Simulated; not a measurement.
# LaF3: muon and muonium states

Aim: the sites at which an implanted muon comes to rest in LaF3, and what a muon-spin experiment would see there. The muon is a hydrogen atom in the runs.

Calculated with an electronic-structure code; DFT, PBE, plane-wave PAW, PAW set soft_1, spin-polarised where the cell is neutral, scalar-relativistic.

## Step 1: The starting structure

The cell holds 25 atoms: 6 La, 18 F and 1 H. Cell: a = 6.275 Å, b = 6.787 Å, c = 8.235 Å, α = 78.9°, β = 94.6°, γ = 114.5°. It derives from LaF3. Nearest the centre at fractional (0.286, 0.251, 0.254): H25 at 0.00 Å, F13 at 1.84 Å, F9 at 1.88 Å, La1 at 1.88 Å, F16 at 1.89 Å, F21 at 1.89 Å, F24 at 1.93 Å, La4 at 3.00 Å. The cell carries charge +1.

## Step 2: Start at (0.286, 0.251, 0.254), cell charge +1

The muon is put into a void, 1.84 Å from the nearest atom. The cell has one electron fewer, as for a bare positive muon.

Contents of input.yaml:

```yaml
crystal:
  lattice:
    - [4.198685, 0.0, -4.663932]
    - [-4.198685, 5.332495, 0.0]
    - [4.198685, 5.332495, 4.663932]
  atoms:
    - { symbol: La, position: [0.982974, 0.241487, 0.258513] }
    - { symbol: La, position: [0.316307333, 0.908153667, 0.591846333] }
    - { symbol: La, position: [0.649640667, 0.574820333, 0.925179667] }
    - { symbol: La, position: [0.683692667, 0.591846333, 0.408153667] }
    - { symbol: La, position: [0.017026, 0.258513, 0.741487] }
    - { symbol: La, position: [0.350359333, 0.925179667, 0.074820333] }
    - { symbol: F, position: [0.925244, 0.962622, 0.537378] }
    - { symbol: F, position: [0.258577333, 0.629288667, 0.870711333] }
    - { symbol: F, position: [0.591910667, 0.295955333, 0.204044667] }
    - { symbol: F, position: [0.741422667, 0.870711333, 0.129288667] }
    - { symbol: F, position: [0.074756, 0.537378, 0.462622] }
    - { symbol: F, position: [0.408089333, 0.204044667, 0.795955333] }
    - { symbol: F, position: [0.302710667, 0.277090333, 0.474379667] }
    - { symbol: F, position: [0.636044, 0.943757, 0.807713] }
    - { symbol: F, position: [0.969377333, 0.610423667, 0.141046333] }
    - { symbol: F, position: [0.135064, 0.941797, 0.306733] }
    - { symbol: F, position: [0.468397333, 0.608463667, 0.640066333] }
    - { symbol: F, position: [0.801730667, 0.275130333, 0.973399667] }
    - { symbol: F, position: [0.697289333, 0.222909667, 0.525620333] }
    - { symbol: F, position: [0.030622667, 0.889576333, 0.858953667] }
    - { symbol: F, position: [0.363956, 0.556243, 0.192287] }
    - { symbol: F, position: [0.531602667, 0.891536333, 0.359933667] }
    - { symbol: F, position: [0.864936, 0.558203, 0.693267] }
    - { symbol: F, position: [0.198269333, 0.224869667, 0.026600333] }
    - { symbol: H, position: [0.28648, 0.25121, 0.25442] }
total_charge: 1
kpoints:
  mp_grid: { grid: [2, 2, 2] }
scf:
  lower_state_search: "off"
  occupations: { method: fermi_dirac, width: 0.02 }
hamiltonian:
  xc: pbe
  pseudopotentials: { kind: paw, paw: { folder: soft_1 } }
output:
  forces: true
# [... lines on directions and stored grids left out ...]
relax:
  f_tol: 0.03
  max_steps: 35
```

Run with:

```bash
> dft run input.yaml --threads 4 --pin off --max-ram 8192MiB --backend cpu --events-out ev --progress --plain --runs-dir out
```

Numbers of over 12 decimals in the logs are rounded to 6 here.

The log of the run:

```text
Engine: dft, aarch64-unknown-linux-gnu
Pseudopotentials: kind: paw
Pseudopotential: La, paw, valence charge 11, recommended cutoff 420 eV (normal), soft_1/La.paw
Pseudopotential: F, paw, valence charge 7, recommended cutoff 420 eV (normal), soft_1/F.paw
Pseudopotential: H, paw, valence charge 1, recommended cutoff 420 eV (normal), soft_1/H.paw
Functional definition: PBE
  parameter kappa = 0.804
  parameter beta = 0.066725
  exchange = pbe_x(kappa = kappa, mu = beta*pi^2/3)
  correlation = pbe_c(beta = beta)
Crystal: 25 atoms, lattice volume = 313.269 Å³
Basis set: ecut = 420 eV, 6119 PW (Γ), exchange–correlation on 90×96×120 points (8 copies of the dense FFT grid, shifted against one another)
Bands: 121, of which v1, the nominal top of the filled ones, is band 96 counted from 1 (95 counted from 0)
Symmetry: 1 space group operations
Space group: P1 (ITA 1), of the structure as read, at distance tolerance 6.8e-5 Å
k-points: 8
Non-local potential: La, projectors of the file, l = 0: 3, l = 1: 2, l = 2: 2, l = 3: 3
Non-local potential: F, projectors of the file, l = 0: 2, l = 1: 2, l = 2: 1
Non-local potential: H, projectors of the file, l = 0: 2, l = 1: 1
PAW form: soft (Blöchl's): semilocal exchange-correlation on the pseudo side does not see the compensation charge
PAW one-centre angular grid: La, 590 points (default); XC on 64 Gauss nodes
PAW one-centre angular grid: F, 110 points (default); XC on 64 Gauss nodes
PAW one-centre angular grid: H, 110 points (default); XC on 64 Gauss nodes
Initial density: superposition of atomic densities (chi_scale 0.1, normalization cell, long waves kept (reshape's long-wave potential 0.04 eV rms))
Initial wavefunctions: pseudopotential atomic-orbital guess
Functional: x = pbe(κ = 0.804, μ = 0.219515), c = pbe(β = 0.066725)
SCF iter   1: F=—  HF=-52131.188093 eV  |F-HF|=—  |Δ(HF+E_count)|=         —  Δρ=1.32e-1  dr2=6.44e1  ethr=3.10e-3  ⟨swp⟩=5.2  Hψ=3296  notcnv=0
preconditioner: auto → Resta (q_TF=auto, 2.515 Å⁻¹)  ε∞=9.4  [insulator: Δε(μ)=0.501 eV  Ē_g=9.705 eV  σ=0.020 eV  W_gap=1.00  n_scr=84 (ndim 8)  ℏωp=28.1 eV  f_vac=0.000  D(μ)=0.00/eV (n_scr^D=0)  ε∞_Penn≈9.4]
SCF iter   2: F=—  HF=-52122.770594 eV  |F-HF|=—  |Δ(HF+E_count)|=    8.42e0  Δρ=3.77e-2  dr2=8.03e0  ethr=3.10e-3  ⟨swp⟩=4.0  Hψ=1929  notcnv=0  defer=144
SCF iter   3: F=—  HF=-52121.318097 eV  |F-HF|=—  |Δ(HF+E_count)|=    1.45e0  Δρ=2.20e-2  dr2=2.99e0  ethr=3.10e-3  ⟨swp⟩=4.0  Hψ=1677  notcnv=0  defer=144
SCF iter   4: F=—  HF=-52120.439760 eV  |F-HF|=—  |Δ(HF+E_count)|=   8.78e-1  Δρ=9.13e-3  dr2=3.31e-1  ethr=1.56e-3  ⟨swp⟩=4.0  Hψ=2019  notcnv=0  defer=140
SCF iter   5: F=—  HF=-52120.361886 eV  |F-HF|=—  |Δ(HF+E_count)|=   7.79e-2  Δρ=4.11e-3  dr2=4.65e-2  ethr=1.73e-4  ⟨swp⟩=4.1  Hψ=1773  notcnv=0  defer=140
[...]
relax step  21: F+E_penalty+E_count = -52124.86935606 eV  Δ(F+E_penalty+E_count) = -4.898e-7 eV  max|allowed force component| = 1.276e-2 eV/Å  Δτ_max = 0.0000 Å  (4 SCF iters, accepted)
NSCF: frozen V_eff on 8 k-points
[...]
SCF converged after 4 iterations
Free energy (F): -52124.869356 eV
Harris-Foulkes:  -52124.869356 eV  (|F-HF|=1.01e-9)
Internal energy: -52124.869356 eV  (E = F + TS)
E sigma→0 (E₀):  -52124.869356 eV
Fermi energy:    9.820259 eV
[...]
--- Forces (eV/Å), atoms counted from 1 ---
  atom   1  La    -0.00592228    -0.00576947    -0.00450597
  atom   2  La     0.00316364     0.00193362     0.00213686
  atom   3  La    -0.01070772    -0.00603348     0.00166436
  atom   4  La     0.00016965     0.00928785     0.00585457
  atom   5  La     0.00551308     0.00305733    -0.00141744
  atom   6  La    -0.00271812    -0.01275630    -0.00516494
  atom   7  F     -0.00050455    -0.00511737    -0.00192369
  atom   8  F     -0.00060826     0.00123361    -0.00157242
[...]
atom  22  F      0.00261109     0.00151844    -0.00203191
  atom  23  F     -0.00152232    -0.00111338    -0.00211287
  atom  24  F      0.00707994     0.00482180     0.00148986
  atom  25  H     -0.00387385    -0.00267904    -0.00753774
  max |Σ_I F_I| component: 5.09e-6 eV/Å
--- Band table (eV; the first three rows and the last of 8) ---
  k-point 0: bands = [... 92 lower, 6.7749, 6.8563, 6.9054, 7.0922, 12.5524, 12.6289, 12.6734, 12.6798, ... 21 higher]
  k-point 1: bands = [... 92 lower, 6.7347, 6.7977, 6.8697, 7.0765, 12.5719, 12.6320, 12.6630, 12.6834, ... 21 higher]
  k-point 2: bands = [... 92 lower, 6.6363, 6.7382, 6.8901, 7.0408, 12.6023, 12.6167, 12.6564, 12.6910, ... 21 higher]
  k-point 7: bands = [... 92 lower, 6.7524, 6.8044, 6.9200, 6.9992, 12.6195, 12.6341, 12.6688, 12.6838, ... 21 higher]
--- Relaxed structure (21 steps of the walk, 20 accepted, 0 SCFs on fresh bases) ---
  F+E_penalty+E_count = -52124.86935606 eV   max|allowed force component| = 1.276e-2 eV/Å
  atoms:
    - { symbol: La, position: [0.985853, 0.257694, 0.252170] }
    - { symbol: La, position: [0.307478, 0.901084, 0.606483] }
    - { symbol: La, position: [0.625667, 0.567620, 0.911387] }
    - { symbol: La, position: [0.709433, 0.645729, 0.404316] }
    - { symbol: La, position: [-0.014237, 0.247773, 0.744800] }
    - { symbol: La, position: [0.326115, 0.909865, 0.077177] }
    - { symbol: F, position: [0.948276, 1.006008, 0.537542] }
    - { symbol: F, position: [0.230275, 0.597132, 0.857888] }
    - { symbol: F, position: [0.565188, 0.256782, 0.208174] }
    - { symbol: F, position: [0.755857, 0.923461, 0.148880] }
    - { symbol: F, position: [0.091068, 0.485593, 0.463732] }
    - { symbol: F, position: [0.369796, 0.207838, 0.768173] }
    - { symbol: F, position: [0.352590, 0.279822, 0.408247] }
    - { symbol: F, position: [0.598841, 0.933216, 0.837481] }
[...]
- { symbol: F, position: [0.390312, 0.576080, 0.161451] }
    - { symbol: F, position: [0.498079, 0.876936, 0.369829] }
    - { symbol: F, position: [0.885558, 0.589164, 0.668446] }
    - { symbol: F, position: [0.197304, 0.215214, 0.035010] }
    - { symbol: H, position: [0.452928, 0.252508, 0.308064] }
```

Wall time 2.1 min (4 threads of Arm Neoverse V1, shared host); peak memory 1.2 GiB.

Step by step:

| step | energy less that of the first step (eV) | largest force component (eV/Å) |
| --- | --- | --- |
| 1 | 0.0000 | 3.9169 |
| 2 | -1.8537 | 1.9019 |
| 3 | -2.6663 | 2.0877 |
| 4 | -3.5361 | 1.5324 |
| 5 | -3.0466 | 11.9632 |
| 6 | -3.8488 | 1.1583 |
| 7 | -4.0214 | 0.4150 |
| 8 | -4.1410 | 0.2659 |
| 9 | -4.2869 | 0.3148 |
| 10 | -4.4149 | 0.1540 |
| 11 | -4.4438 | 0.0993 |
| 12 | -4.4590 | 0.2260 |
| 13 | -4.5033 | 0.0811 |
| 14 | -4.5094 | 0.0724 |
| 15 | -4.5115 | 0.0197 |
| 16 | -4.5118 | 0.0534 |
| 17 | -4.5123 | 0.0522 |
| 18 | -4.5126 | 0.0493 |
| 19 | -4.5136 | 0.0582 |
| 20 | -4.5147 | 0.0122 |
| 21 | -4.5147 | 0.0128 |

Relaxation step 5 was tried and not accepted.

The atoms that moved most (Å):

| atom | dx | dy | dz | length |
| --- | --- | --- | --- | --- |
| H25 | 0.919 | 0.293 | -0.526 | 1.098 |
| F13 | -0.080 | -0.338 | -0.541 | 0.643 |
| F11 | 0.291 | -0.270 | -0.071 | 0.403 |
| F10 | -0.079 | 0.386 | 0.024 | 0.394 |
| La4 | -0.134 | 0.267 | -0.138 | 0.329 |
| F14 | 0.013 | 0.103 | 0.312 | 0.329 |
| F12 | -0.293 | -0.128 | 0.049 | 0.324 |
| F21 | -0.102 | -0.059 | -0.267 | 0.292 |

Final coordinates:

```cif
data_structure
_symmetry_space_group_name_H-M 'P 1'
_symmetry_Int_Tables_number 1
_cell_length_a 6.2754
_cell_length_b 6.7871
_cell_length_c 8.2351
_cell_angle_alpha 78.852
_cell_angle_beta 94.576
_cell_angle_gamma 114.450
_cell_volume 313.27
loop_
_atom_site_label
_atom_site_type_symbol
_atom_site_fract_x
_atom_site_fract_y
_atom_site_fract_z
_atom_site_occupancy
La1 La 0.98585 0.25769 0.25217 1
La2 La 0.30748 0.90108 0.60648 1
La3 La 0.62567 0.56762 0.91139 1
La4 La 0.70943 0.64573 0.40432 1
La5 La 0.98576 0.24777 0.74480 1
La6 La 0.32612 0.90987 0.07718 1
F7 F 0.94828 0.00601 0.53754 1
F8 F 0.23027 0.59713 0.85789 1
F9 F 0.56519 0.25678 0.20817 1
F10 F 0.75586 0.92346 0.14888 1
F11 F 0.09107 0.48559 0.46373 1
F12 F 0.36980 0.20784 0.76817 1
F13 F 0.35259 0.27982 0.40825 1
F14 F 0.59884 0.93322 0.83748 1
F15 F 0.93599 0.60007 0.15362 1
F16 F 0.11266 0.90876 0.32155 1
F17 F 0.49724 0.63343 0.63596 1
F18 F 0.78020 0.29363 0.96192 1
F19 F 0.67902 0.21263 0.54191 1
F20 F 0.00499 0.87316 0.87020 1
F21 F 0.39031 0.57608 0.16145 1
F22 F 0.49808 0.87694 0.36983 1
F23 F 0.88556 0.58916 0.66845 1
F24 F 0.19730 0.21521 0.03501 1
H25 H 0.45293 0.25251 0.30806 1
```

Nearest to the muon at the end: F 1.11 Å, F 1.16 Å, F 2.34 Å, F 2.41 Å, F 2.46 Å, F 2.63 Å. The second moment of the nuclear dipoles gives a zero-field width Δ of 1.570 μs⁻¹; so close to fluorine the signal oscillates rather than decays.

With ¹⁹F at 1.11 Å and ¹⁹F at 1.16 Å as the nearest spin-1/2 nuclei, the zero-field signal is simulated from their dipoles alone.

Zero field, powder, muon with the nuclei of the cluster table alone, static positions. Muon polarisation, P(t) against time:

time (μs), muon polarisation, P(t) and a bar:
```
      0.0       1.00 ##############################
      0.5       0.53 ###############
      1.0       0.15 ##
      1.5       0.54 ###############
      2.0       0.66 ###################
      2.5       0.32 ########
      3.0       0.38 ##########
      3.5       0.48 #############
      4.0       0.21 ####
      4.5       0.37 ##########
      5.0       0.81 ########################
      5.5       0.50 #############
      6.0       0.08 
      6.5       0.55 ###############
      7.0       0.87 ##########################
      7.5       0.38 ##########
      8.0       0.19 ####
      8.5       0.52 ##############
      9.0       0.46 ############
      9.5       0.33 ########
     10.0       0.59 #################
     10.5       0.50 ##############
     11.0       0.16 ###
     11.5       0.56 ###############
     12.0       0.99 ##############################
     12.5       0.50 ##############
     13.0       0.14 ##
     13.5       0.59 ################
     14.0       0.71 #####################
     14.5       0.31 #######
     15.0       0.32 ########
```

The relaxation ends 181 meV an atom lower, with a largest force component of 0.013 eV/Å.

## Step 3: Start at (0.286, 0.251, 0.254), neutral cell

The muon is put into a void, 1.84 Å from the nearest atom. The cell keeps the electron, as for muonium.

Changes to input.yaml since step 2:

```diff
@@ -30,4 +30,5 @@
     - { symbol: F, position: [0.198269333, 0.224869667, 0.026600333] }
-    - { symbol: H, position: [0.28648, 0.25121, 0.25442] }
-total_charge: 1
+    - { symbol: H, position: [0.28648, 0.25121, 0.25442], spin: 0.8 }
+magnetization:
+  spin_polarized: true
 kpoints:
```

The log of the run:

```text
[...]
Crystal: 25 atoms, lattice volume = 313.269 Å³
Basis set: ecut = 420 eV, 6119 PW (Γ), exchange–correlation on 90×96×120 points (8 copies of the dense FFT grid, shifted against one another)
Bands: 122, of which v1, the nominal top of the filled ones, is band 97 counted from 1 (96 counted from 0)
Symmetry: 1 space group operations
[...]
k-points: 8
[...]
Starting moments: Σ|m| = 0.8 μB on 1 of 25 sites
[...]
SCF iter   1: F=—  HF=-52124.904668 eV  |F-HF|=—  |Δ(HF+E_count)|=         —  Δρ=8.45e-2 (↑8.45e-2 ↓7.83e-2)  dr2=9.62e1  dr2_m=3.34e-1  M=1.000 μB ∫|m|=1.040 μB  β_m=0.30  ethr=3.10e-3  ⟨swp⟩=5.0  Hψ=6640  notcnv=0
[...]
spin=Collinear: Resta preconditioning applied to the charge; magnetization (m = ρ↑ − ρ↓) channel mixes plain (no charge-response kernel on spin).
[...]
- { symbol: La, position: [0.313296, 0.909804, 0.578638] }
    - { symbol: La, position: [0.678350, 0.595562, 0.912373] }
    - { symbol: La, position: [0.674541, 0.594069, 0.406570] }
    - { symbol: La, position: [0.022002, 0.264682, 0.738269] }
    - { symbol: La, position: [0.368288, 0.926790, 0.052117] }
    - { symbol: F, position: [0.873884, 0.988309, 0.538857] }
    - { symbol: F, position: [0.272513, 0.597377, 0.879016] }
    - { symbol: F, position: [0.637307, 0.354906, 0.203342] }
    - { symbol: F, position: [0.719322, 0.835277, 0.112917] }
    - { symbol: F, position: [0.047388, 0.503931, 0.449145] }
    - { symbol: F, position: [0.431368, 0.264312, 0.821765] }
    - { symbol: F, position: [0.274772, 0.263319, 0.510517] }
    - { symbol: F, position: [0.621552, 0.951334, 0.809957] }
[...]
- { symbol: F, position: [0.346342, 0.539603, 0.216429] }
    - { symbol: F, position: [0.528818, 0.923407, 0.331122] }
    - { symbol: F, position: [0.893793, 0.582860, 0.683876] }
    - { symbol: F, position: [0.162440, 0.166209, 0.053088] }
    - { symbol: H, position: [0.364862, 0.172962, 0.296519] }
[key lines of the parts left out:]
SCF converged after 4 iterations
Magnetization: 1.0000 μB (97.0000 up, 96.0000 down)
Free energy (F): -52111.874746 eV
Fermi energy:    10.521765 eV
```

Run time: 2.7 min. Hardware: 4 threads; peak memory 1.4 GiB; 10 min of CPU time.

Relaxation path:

```csv
step,energy less that of the first step (eV),largest force component (eV/Å)
1,0.0000,1.5408
2,-0.3267,0.5381
3,-0.4109,0.1541
4,-0.4518,0.2772
5,-0.5179,0.0999
6,-0.5533,0.2015
7,-0.6387,0.2424
8,-0.7074,0.0965
9,-0.7126,0.0757
10,-0.7128,0.0654
11,-0.7131,0.0632
12,-0.7137,0.0291
13,-0.7137,0.0291
```

The atoms that moved most (Å):

```
atom      dx      dy      dz  length
 H25   0.834  -0.193  -0.169   0.873
 F16   0.055  -0.143   0.492   0.515
 F12  -0.047   0.459   0.012   0.462
  F7  -0.317   0.145   0.246   0.427
 F20  -0.081  -0.070  -0.402   0.416
 F24   0.207  -0.172   0.291   0.396
 F15  -0.133  -0.056  -0.368   0.395
  F9  -0.060   0.311  -0.215   0.382
```

Final coordinates:

```cif
data_structure
_symmetry_space_group_name_H-M 'P 1'
_symmetry_Int_Tables_number 1
_cell_length_a 6.2754
_cell_length_b 6.7871
_cell_length_c 8.2351
_cell_angle_alpha 78.852
_cell_angle_beta 94.576
_cell_angle_gamma 114.450
_cell_volume 313.27
loop_
_atom_site_label
_atom_site_type_symbol
_atom_site_fract_x
_atom_site_fract_y
_atom_site_fract_z
_atom_site_occupancy
La1 La 0.98057 0.24131 0.26306 1
La2 La 0.31330 0.90980 0.57864 1
La3 La 0.67835 0.59556 0.91237 1
La4 La 0.67454 0.59407 0.40657 1
La5 La 0.02200 0.26468 0.73827 1
La6 La 0.36829 0.92679 0.05212 1
F7 F 0.87388 0.98831 0.53886 1
F8 F 0.27251 0.59738 0.87902 1
F9 F 0.63731 0.35491 0.20334 1
F10 F 0.71932 0.83528 0.11292 1
F11 F 0.04739 0.50393 0.44914 1
F12 F 0.43137 0.26431 0.82176 1
F13 F 0.27477 0.26332 0.51052 1
F14 F 0.62155 0.95133 0.80996 1
F15 F 0.00792 0.64025 0.10069 1
F16 F 0.06022 0.88432 0.33731 1
F17 F 0.46769 0.63204 0.61897 1
F18 F 0.80398 0.26867 0.97648 1
F19 F 0.65798 0.23394 0.54389 1
F20 F 0.07729 0.91596 0.81949 1
F21 F 0.34634 0.53960 0.21643 1
F22 F 0.52882 0.92341 0.33112 1
F23 F 0.89379 0.58286 0.68388 1
F24 F 0.16244 0.16621 0.05309 1
H25 H 0.36486 0.17296 0.29652 1
```

Nearest to the muon at the end: F 1.77 Å, F 2.09 Å, F 2.16 Å, F 2.28 Å, F 2.28 Å, F 2.50 Å. The cell's moment is 1.00 μB; no contact coupling was obtained.

## Step 4: Start at (1.114, 1.120, 0.506), cell charge +1

The muon is put 1.23 Å from its nearest atom, a rough guess at a bonding site. The cell has one electron fewer, as for a bare positive muon.

Changes to input.yaml since step 3:

```diff
@@ -30,5 +30,4 @@
     - { symbol: F, position: [0.198269333, 0.224869667, 0.026600333] }
-    - { symbol: H, position: [0.28648, 0.25121, 0.25442], spin: 0.8 }
-magnetization:
-  spin_polarized: true
+    - { symbol: H, position: [1.11398, 1.11986, 0.50588] }
+total_charge: 1
 kpoints:
@@ -43,3 +42,2 @@
   forces: true
-# [... lines on directions and stored grids left out ...]
 relax:
```

The log of the run:

```text
[...]
Crystal: 25 atoms, lattice volume = 313.269 Å³
Basis set: ecut = 420 eV, 6119 PW (Γ), exchange–correlation on 90×96×120 points (8 copies of the dense FFT grid, shifted against one another)
Bands: 121, of which v1, the nominal top of the filled ones, is band 96 counted from 1 (95 counted from 0)
Symmetry: 1 space group operations
[...]
k-points: 8
[...]
SCF iter   1: F=—  HF=-52133.291975 eV  |F-HF|=—  |Δ(HF+E_count)|=         —  Δρ=1.28e-1  dr2=6.05e1  ethr=3.10e-3  ⟨swp⟩=5.1  Hψ=3352  notcnv=0
[...]
SCF iter   9: F=-52122.753314 eV  HF=-52122.753322 eV  |F-HF|=8.33e-6  |Δ(HF+E_count)|=   1.32e-5  Δρ=5.89e-5  dr2=1.35e-5  ethr=1.17e-8  ⟨swp⟩=3.0  Hψ=4133  notcnv=0
SCF 1 converged in 9 iterations: F = -52122.753314 eV  dr2 = 1.35e-5
[...]
atoms:
    - { symbol: La, position: [0.985418, 0.263170, 0.245348] }
    - { symbol: La, position: [0.350860, 0.891732, 0.580707] }
    - { symbol: La, position: [0.702892, 0.610063, 0.907819] }
    - { symbol: La, position: [0.705663, 0.598376, 0.388780] }
    - { symbol: La, position: [0.056415, 0.286365, 0.762152] }
    - { symbol: La, position: [0.382116, 0.941954, 0.053790] }
    - { symbol: F, position: [0.826094, 0.936024, 0.551865] }
    - { symbol: F, position: [0.297133, 0.613626, 0.881465] }
    - { symbol: F, position: [0.623256, 0.340607, 0.194343] }
    - { symbol: F, position: [0.730139, 0.844216, 0.109400] }
    - { symbol: F, position: [0.051247, 0.500168, 0.443965] }
    - { symbol: F, position: [0.446710, 0.270043, 0.830459] }
    - { symbol: F, position: [0.203322, 0.191836, 0.526123] }
    - { symbol: F, position: [0.643535, 0.965898, 0.807536] }
[...]
- { symbol: F, position: [0.357707, 0.536045, 0.226423] }
    - { symbol: F, position: [0.540669, 0.929122, 0.327816] }
    - { symbol: F, position: [0.921829, 0.589199, 0.682409] }
    - { symbol: F, position: [0.168138, 0.175212, 0.051909] }
    - { symbol: H, position: [1.002611, 1.037660, 0.540905] }
[key lines of the parts left out:]
SCF converged after 7 iterations
Free energy (F): -52124.455914 eV
Fermi energy:    9.866972 eV
```

Elapsed: 63 s, on 4 threads; peak memory 1.2 GiB.

Relaxation path:

```csv
step,energy less that of the first step (eV),largest force component (eV/Å)
1,0.0000,3.5730
2,-1.1698,1.1275
3,-1.3390,0.4756
4,-1.4704,0.2405
5,-1.4751,0.5076
6,-1.5504,0.3989
7,-1.6299,0.1632
8,-1.6413,0.3029
9,-1.6683,1.1729
10,-1.7011,0.0998
11,-1.7026,0.0182
```

The atoms that moved most (Å):

```csv
atom,dx,dy,dz,length
F13,0.158,-0.179,0.705,0.744
H25,0.025,-0.252,0.683,0.728
F7,-0.244,-0.065,0.530,0.587
F12,0.030,0.536,-0.019,0.537
F20,-0.047,-0.030,-0.450,0.454
F19,-0.266,0.114,0.275,0.399
F16,0.079,0.042,0.389,0.399
F15,-0.074,0.041,-0.340,0.351
```

Nearest to the muon at the end: F 1.03 Å, F 1.26 Å, F 2.17 Å, F 2.39 Å, La 2.63 Å, La 2.63 Å. The second moment of the nuclear dipoles gives a zero-field width Δ of 1.678 μs⁻¹; so close to fluorine the signal oscillates rather than decays.

(Continued in part 2 of 2.)

[Logs are printed without paths, hosts, clocks, repeated set-up lines and the standing remarks that a program may print on its own settings, such as how far it seeks lower states.]

[Hosts, paths, dates, database ids (printed as entryN), source tags and the programs' standing remarks are cut or masked in the printed files.]
